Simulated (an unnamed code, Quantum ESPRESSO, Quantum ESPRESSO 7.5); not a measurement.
# Work function of Ti(0001), 6 layers

How much energy does it take to lift an electron out of Ti(0001), 6 layers, and how far do the settings matter?

Program: Quantum ESPRESSO 7.5. Level of theory: plane-wave DFT, PBE, GBRV ultrasoft pseudopotentials (cross-check by the unnamed code with PAW datasets). Results are calculated unless marked as measured.

The experiments to compare with:

“Anisotropic work function of elemental crystals” (2019, arxiv:1902.07811) quotes from earlier work for Ti (polycrystalline sample, no single face): work function, loosely compared (polycrystalline sample, no single face) 4.33 eV.

## Step 1: Set-up

The cell holds 6 atoms: 6 Ti. Its edges and angles: a = 2.950 Å, b = 2.950 Å, c = 27.712 Å, α = 90.0°, β = 90.0°, γ = 60.0°. It derives from Ti. Vacuum lies along c.

## Step 2: Relaxing the ions

BFGS moves the free atoms until their forces fall under forc_conv_thr; those flagged 0 0 0 are held.

relax.in reads:

```
&control
  prefix = 'relax'
  outdir = './out'
  pseudo_dir = './pseudo'
  nstep = 40
  forc_conv_thr = 0.001
  calculation = 'relax'
/
&system
  ibrav = 0
  nat = 6
  ntyp = 1
  ecutwfc = 40
  ecutrho = 200
  occupations = 'smearing'
  smearing = 'mv'
  degauss = 0.02
/
&electrons
  conv_thr = 1e-07
  mixing_beta = 0.4
  electron_maxstep = 120
  mixing_mode = 'local-TF'
/
&ions
/
ATOMIC_SPECIES
  Ti  47.8670  ti_pbe_v1.4.uspp.F.UPF
CELL_PARAMETERS angstrom
  2.95000000000000 0.00000000000000 0.00000000000000
  1.47500000000000 2.55477494116409 0.00000000000000
  0.00000000000000 0.00000000000000 27.71150000000000
ATOMIC_POSITIONS crystal
  Ti  0.666666666700 0.666666666700 0.288688811504
  Ti  0.000000000000 0.000000000000 0.373213286903
  Ti  0.666666666700 0.666666666700 0.457737762301 0 0 0
  Ti  0.000000000000 0.000000000000 0.542262237699 0 0 0
  Ti  0.666666666700 0.666666666700 0.626786713097
  Ti  0.000000000000 0.000000000000 0.711311188496
K_POINTS automatic
  12 12 1 0 0 0
```

Command:

```bash
OMP_NUM_THREADS=1 mpirun -n 4 pw.x -nk 4 -in relax.in > relax.out
```

Log:

```text
Program PWSCF v.7.5 starts
[citation notice left out]

     Parallel version (MPI & OpenMP), running on       4 processor cores
     Number of MPI processes:                 4
     Threads/MPI process:                     1

     MPI processes distributed on     1 nodes
[...]
Current dimensions of program PWSCF are:
     Max number of different atomic species (ntypx) = 10
     Max number of k-points (npk) =  40000
     Max angular momentum in pseudopotentials (lmaxx) =  4
     Message from routine setup:
     using ibrav=0 with symmetry is DISCOURAGED, use correct ibrav instead

     K-points division:     npool     =       4
     Subspace diagonalization in iterative solution of the eigenvalue problem:
     a serial algorithm will be used

     G-vector sticks info
     --------------------
     sticks:   dense  smooth     PW     G-vecs:    dense   smooth      PW
     Sum         433     349    109                67483    48271    8831

     Using Slab Decomposition

     bravais-lattice index     =            0
     lattice parameter (alat)  =       5.5747  a.u.
     unit-cell volume          =    1409.3904 (a.u.)^3
     number of atoms/cell      =            6
     number of atomic types    =            1
     number of electrons       =        72.00
     number of Kohn-Sham states=           43
     kinetic-energy cutoff     =      40.0000  Ry
     charge density cutoff     =     200.0000  Ry
     scf convergence threshold =      1.0E-07
     mixing beta               =       0.4000
     number of iterations used =            8  local-TF  mixing
     energy convergence thresh.=      1.0E-04
     force convergence thresh. =      1.0E-03
     Exchange-correlation=  SLA  PW   PBX  PBC
                           (   1   4   3   4   0   0   0)
     nstep                     =           40

     celldm(1)=   5.574692  celldm(2)=   0.000000  celldm(3)=   0.000000
     celldm(4)=   0.000000  celldm(5)=   0.000000  celldm(6)=   0.000000

     crystal axes: (cart. coord. in units of alat)
               a(1) = (   1.000000   0.000000   0.000000 )
               a(2) = (   0.500000   0.866025   0.000000 )
               a(3) = (   0.000000   0.000000   9.393729 )

     reciprocal axes: (cart. coord. in units 2 pi/alat)
               b(1) = (  1.000000 -0.577350  0.000000 )
               b(2) = (  0.000000  1.154701  0.000000 )
               b(3) = (  0.000000  0.000000  0.106454 )

     PseudoPot. # 1 for Ti read from file:
     ./pseudo/ti_pbe_v1.4.uspp.F.UPF
     Pseudo is Ultrasoft + core correction, Zval = 12.0
     Generated by new atomic code, or converted to UPF format
     Using radial grid of  851 points,  6 beta functions with:
                l(1) =   0
                l(2) =   0
                l(3) =   1
                l(4) =   1
                l(5) =   2
                l(6) =   2
     Q(r) pseudized with  6 coefficients,  rinner =    1.000   1.000   1.000
                                                       1.000   1.000

     atomic species   valence    mass     pseudopotential
     Ti               12.00    47.86700     Ti( 1.00)

     12 Sym. Ops., with inversion, found ( 6 have fractional translation)

   Cartesian axes

     site n.     atom                  positions (alat units)
         1        Ti     tau(   1) = (   1.0000000   0.5773503   2.7118644  )
         2        Ti     tau(   2) = (   0.0000000   0.0000000   3.5058644  )
         3        Ti     tau(   3) = (   1.0000000   0.5773503   4.2998644  )
         4        Ti     tau(   4) = (   0.0000000   0.0000000   5.0938644  )
         5        Ti     tau(   5) = (   1.0000000   0.5773503   5.8878644  )
         6        Ti     tau(   6) = (   0.0000000   0.0000000   6.6818644  )

     number of k points=    19  Marzari-Vanderbilt smearing, width (Ry)=  0.0200
                       cart. coord. in units 2pi/alat
        k(    1) = (   0.0000000   0.0000000   0.0000000), wk =   0.0138889
        k(    2) = (   0.0000000   0.0962250   0.0000000), wk =   0.0833333
        k(    3) = (   0.0000000   0.1924501   0.0000000), wk =   0.0833333
        k(    4) = (   0.0000000   0.2886751   0.0000000), wk =   0.0833333
        k(    5) = (   0.0000000   0.3849002   0.0000000), wk =   0.0833333
        k(    6) = (   0.0000000   0.4811252   0.0000000), wk =   0.0833333
        k(    7) = (   0.0000000  -0.5773503   0.0000000), wk =   0.0416667
        k(    8) = (   0.0833333   0.1443376   0.0000000), wk =   0.0833333
        k(    9) = (   0.0833333   0.2405626   0.0000000), wk =   0.1666667
        k(   10) = (   0.0833333   0.3367877   0.0000000), wk =   0.1666667
[...]
k(   19) = (   0.3333333  -0.5773503   0.0000000), wk =   0.0277778

     Dense  grid:    67483 G-vectors     FFT dimensions: (  27,  27, 240)

     Smooth grid:    48271 G-vectors     FFT dimensions: (  24,  24, 216)

     Estimated max dynamical RAM per process >     127.22 MB

     Estimated total dynamical RAM >     459.47 MB

     Check: negative core charge=   -0.000005

     Initial potential from superposition of free atoms

     starting charge      65.9997, renormalised to      72.0000

     negative rho (up, down):  1.445E-02 0.000E+00
     Starting wfcs are   60 randomized atomic wfcs

     total cpu time spent up to now is        1.7 secs

     per-process dynamical memory:    67.8 Mb

     Self-consistent Calculation

     iteration #  1     ecut=    40.00 Ry     beta= 0.40
     Davidson diagonalization with overlap
     ethr =  1.00E-02,  avg # of iterations =  5.6

     negative rho (up, down):  1.748E-02 0.000E+00

     total cpu time spent up to now is        6.1 secs

     total energy              =    -715.72667541 Ry
     estimated scf accuracy    <       4.23242315 Ry

     iteration #  2     ecut=    40.00 Ry     beta= 0.40
[...]
negative rho (up, down):  2.941E-02 0.000E+00

[...]
total energy              =    -714.99320454 Ry
     estimated scf accuracy    <       1.73389984 Ry

     iteration #  3     ecut=    40.00 Ry     beta= 0.40
[...]
negative rho (up, down):  2.760E-02 0.000E+00

[...]
total energy              =    -715.33284947 Ry
     estimated scf accuracy    <       0.08363383 Ry

     iteration #  4     ecut=    40.00 Ry     beta= 0.40
[...]
negative rho (up, down):  2.673E-02 0.000E+00

[...]
total energy              =    -715.35943809 Ry
     estimated scf accuracy    <       0.02997576 Ry

[...]
Ti               0.0000000000        0.0000000000        0.3723340301
Ti               0.6666666667        0.6666666667        0.4577377623    0   0   0
Ti               0.0000000000        0.0000000000        0.5422622377    0   0   0
Ti               0.6666666667        0.6666666667        0.6276659699
Ti               0.0000000000        0.0000000000        0.7103972424

[...]
NEW-OLD atomic charge density approx. for the potential

     Check: negative core charge=   -0.000005

     negative rho (up, down):  9.322E-03 0.000E+00

     total cpu time spent up to now is      109.9 secs

     per-process dynamical memory:    74.7 Mb

     Self-consistent Calculation

     iteration #  1     ecut=    40.00 Ry     beta= 0.40
     Davidson diagonalization with overlap
     ethr =  1.00E-06,  avg # of iterations = 13.2

     negative rho (up, down):  9.068E-03 0.000E+00

     total cpu time spent up to now is      118.1 secs

     total energy              =    -715.36192999 Ry
     estimated scf accuracy    <       0.08660936 Ry

[...]
iteration # 13     ecut=    40.00 Ry     beta= 0.40
[...]
negative rho (up, down):  9.289E-03 0.000E+00

[...]
End of self-consistent calculation

[...]
the Fermi energy is     4.6062 ev

!    total energy              =    -715.36349259 Ry
     estimated scf accuracy    <       0.00000002 Ry
     smearing contrib. (-TS)   =      -0.00331135 Ry
     internal energy E=F+TS    =    -715.36018123 Ry

     The total energy is F=E-TS. E is the sum of the following terms:
     one-electron contribution =   -5494.28818105 Ry
     hartree contribution      =    2747.74542655 Ry
     xc contribution           =    -108.00564683 Ry
     ewald contribution        =    2139.18822009 Ry

     convergence has been achieved in  13 iterations

     negative rho (up, down):  9.289E-03 0.000E+00

     Forces acting on atoms (cartesian axes, Ry/au):

     atom    1 type  1   force =     0.00000000    0.00000000    0.01857243
     atom    2 type  1   force =     0.00000000    0.00000000   -0.01693426
     atom    3 type  1   force =     0.00000000    0.00000000    0.00354186
     atom    4 type  1   force =     0.00000000    0.00000000   -0.00354186
     atom    5 type  1   force =     0.00000000    0.00000000    0.01693426
     atom    6 type  1   force =     0.00000000    0.00000000   -0.01857243

     Total force =     0.035544     Total SCF correction =     0.000227
     Energy error            =      1.9E-03 Ry
     Gradient error          =      1.9E-02 Ry/Bohr

     number of scf cycles    =   3
     number of bfgs steps    =   2

     energy             old  =    -715.3616218770 Ry
     energy             new  =    -715.3634925892 Ry

     CASE: energy            _new < energy            _old

     new trust radius        =       0.0376048717 bohr
     new conv_thr            =       0.0000000186 Ry

ATOMIC_POSITIONS (crystal)
Ti               0.6666666667        0.6666666667        0.2903208580
Ti               0.0000000000        0.0000000000        0.3716712880
Ti               0.6666666667        0.6666666667        0.4577377623    0   0   0
Ti               0.0000000000        0.0000000000        0.5422622377    0   0   0
Ti               0.6666666667        0.6666666667        0.6283287120
Ti               0.0000000000        0.0000000000        0.7096791420

[...]
NEW-OLD atomic charge density approx. for the potential

     Check: negative core charge=   -0.000005

     negative rho (up, down):  9.997E-03 0.000E+00

     total cpu time spent up to now is      157.5 secs

     per-process dynamical memory:    74.7 Mb

[...]
!    total energy              =    -715.36574546 Ry
[...]
Total force =     0.026432     Total SCF correction =     0.000256
[...]
number of bfgs steps    =   3
[...]
energy             new  =    -715.3657454612 Ry
[...]
new trust radius        =       0.0564073076 bohr
[...]
!    total energy              =    -715.36773533 Ry
[...]
Total force =     0.010821     Total SCF correction =     0.000174
[...]
number of bfgs steps    =   4
[...]
energy             new  =    -715.3677353289 Ry
[...]
new trust radius        =       0.0388401230 bohr
[...]
!    total energy              =    -715.36812498 Ry
[...]
Total force =     0.004334     Total SCF correction =     0.000151
[...]
number of bfgs steps    =   7
[...]
energy             new  =    -715.3681249793 Ry
[...]
new trust radius        =       0.0110315162 bohr
[...]
Self-consistent Calculation

     iteration #  1     ecut=    40.00 Ry     beta= 0.40
     Davidson diagonalization with overlap
     c_bands:  1 eigenvalues not converged
     ethr =  1.00E-06,  avg # of iterations = 11.7

     negative rho (up, down):  1.037E-02 0.000E+00

     total cpu time spent up to now is      460.1 secs

     total energy              =    -715.36286062 Ry
     estimated scf accuracy    <       0.27448892 Ry

[...]
iteration # 17     ecut=    40.00 Ry     beta= 0.40
[...]
negative rho (up, down):  1.084E-02 0.000E+00

[...]
End of self-consistent calculation

          k = 0.0000 0.0000 0.0000 (  6093 PWs)   bands (ev):

   -52.2828 -52.2824 -52.2170 -52.1569 -52.0750 -52.0716 -28.8099 -28.7751
   -28.6515 -28.4064 -28.2553 -28.2553 -28.2552 -28.2552 -28.2051 -28.1841
   -28.1841 -28.1497 -28.1393 -28.1393 -28.0796 -28.0796 -28.0770 -28.0770
    -1.3285  -0.8347  -0.0680   0.8237   1.5202   1.8948   4.3689   4.4058
     4.8632   4.9300   5.1749   5.2368   5.2368   5.2444   5.2444   5.3290
     5.3290   5.3406   5.3406

          k = 0.0000 0.0962 0.0000 (  6073 PWs)   bands (ev):

   -52.2772 -52.2769 -52.2114 -52.1530 -52.0715 -52.0684 -28.7977 -28.7662
   -28.6479 -28.4159 -28.2990 -28.2877 -28.2636 -28.2634 -28.2119 -28.2059
   -28.1927 -28.1550 -28.1486 -28.1454 -28.1045 -28.1038 -28.0851 -28.0821
    -1.1388  -0.6501   0.1094   0.9931   1.6865   2.0530   4.3019   4.3105
     4.7110   4.8186   4.9232   5.1290   5.1456   5.3110   5.3283   5.3313
     5.3662   5.4182   5.4557

          k = 0.0000 0.1925 0.0000 (  6070 PWs)   bands (ev):

   -52.2621 -52.2619 -52.1959 -52.1424 -52.0621 -52.0595 -28.7643 -28.7427
   -28.6403 -28.4555 -28.3931 -28.3639 -28.2861 -28.2858 -28.2818 -28.2609
   -28.2158 -28.1873 -28.1682 -28.1623 -28.1573 -28.1515 -28.1003 -28.0962
    -0.5951  -0.1265   0.6033   1.4542   2.1333   2.4683   3.9640   4.1001
     4.3519   4.4351   4.7123   4.7644   4.8178   5.0431   5.2611   5.3897
     5.5482   5.5495   5.5771

          k = 0.0000 0.2887 0.0000 (  6050 PWs)   bands (ev):

   -52.2413 -52.2412 -52.1740 -52.1283 -52.0492 -52.0476 -28.7214 -28.7157
   -28.6374 -28.5401 -28.5064 -28.4582 -28.3758 -28.3382 -28.3165 -28.3161
   -28.2666 -28.2464 -28.2309 -28.1858 -28.1741 -28.1712 -28.1212 -28.1158
     0.2199   0.6338   1.2786   2.0226   2.6376   2.9049   3.5745   3.8121
     3.9590   4.0845   4.3408   4.5123   4.5323   4.9300   5.1794   5.3306
     5.4162   5.5724   5.5909

          k = 0.0000 0.3849 0.0000 (  6018 PWs)   bands (ev):

   -52.2204 -52.2204 -52.1508 -52.1150 -52.0367 -52.0358 -28.7067 -28.7015
   -28.6569 -28.6370 -28.5924 -28.5555 -28.4584 -28.4008 -28.3467 -28.3460
   -28.3276 -28.2762 -28.2692 -28.2095 -28.1979 -28.1926 -28.1424 -28.1357
     1.1417   1.4220   1.8649   2.3422   2.7416   2.9710   3.3185   3.5822
     3.7125   3.8594   4.1326   4.6132   4.6240   5.0872   5.2092   5.4022
     5.4041   5.4355   5.5828

          k =
[key lines of the parts left out:]
total energy              =    -715.36818718 Ry
the Fermi energy is     4.6144 ev
convergence has been achieved in  16 iterations
```

Wall time 13 min (4 MPI ranks of Arm Neoverse V1, shared host); peak memory 0.62 GiB; 50 min of CPU time.

The steps of the relaxation:

| step | energy less that of the first step (eV) | largest force (eV/Å) |
| --- | --- | --- |
| 1 | 0.0000 | 0.5860 |
| 2 | -0.0263 | 0.5388 |
| 3 | -0.0517 | 0.4775 |
| 4 | -0.0824 | 0.3694 |
| 5 | -0.1094 | 0.1795 |
| 6 | -0.1136 | 0.0940 |
| 7 | -0.1141 | 0.0638 |
| 8 | -0.1147 | 0.0698 |
| 9 | -0.1156 | 0.0787 |
| 10 | -0.1169 | 0.0808 |
| 11 | -0.1186 | 0.0711 |
| 12 | -0.1199 | 0.0380 |
| 13 | -0.1202 | 0.0214 |

The atoms that moved most (Å):

| atom | dx | dy | dz | length |
| --- | --- | --- | --- | --- |
| Ti6 | 0.000 | 0.000 | -0.145 | 0.145 |
| Ti1 | 0.000 | 0.000 | 0.145 | 0.145 |
| Ti2 | 0.000 | 0.000 | -0.032 | 0.032 |
| Ti5 | 0.000 | 0.000 | 0.032 | 0.032 |

The relaxation lowers the energy by 20 meV an atom. On the free atoms the largest force ends at 0.021 eV/Å.

This step gave:

* free energy: -9733.0846 eV
* Fermi energy: 4.603 eV

The program's own clock; routines nest. Time by routine:

| routine | wall time (s) | calls |
| --- | --- | --- |
| PWSCF | 755.9 | 1 |
| electrons | 746 | 13 |
| c_bands | 550.7 | 211 |
| cegterg | 479.4 | 1056 |
| h_psi | 338.9 | 5665 |
| fftw | 303 | 272781 |
| vloc_psi | 273.4 | 5665 |
| sum_band | 87.37 | 211 |
| mix_rho | 75.53 | 211 |
| ffts | 49.98 | 24781 |
| calbec | 46.75 | 6980 |
| add_vuspsi | 32.7 | 5665 |
| s_psi | 32.22 | 5665 |
| h_psi:calbec | 31.83 | 5665 |

[end of part 1 of 6]

[Logs are printed without paths, hosts, clocks, repeated set-up lines and the standing remarks that a program may print on its own settings, such as how far it seeks lower states.]

[Hosts, paths, dates, database ids (printed as entryN), source tags and the programs' standing remarks are cut or masked in the printed files.]

[Maps of the electrostatic potential energy from the unnamed code leave out the sawtooth potential of an applied field or a dipole correction, so their vacuum need not be flat; planar profiles and work functions include it.]
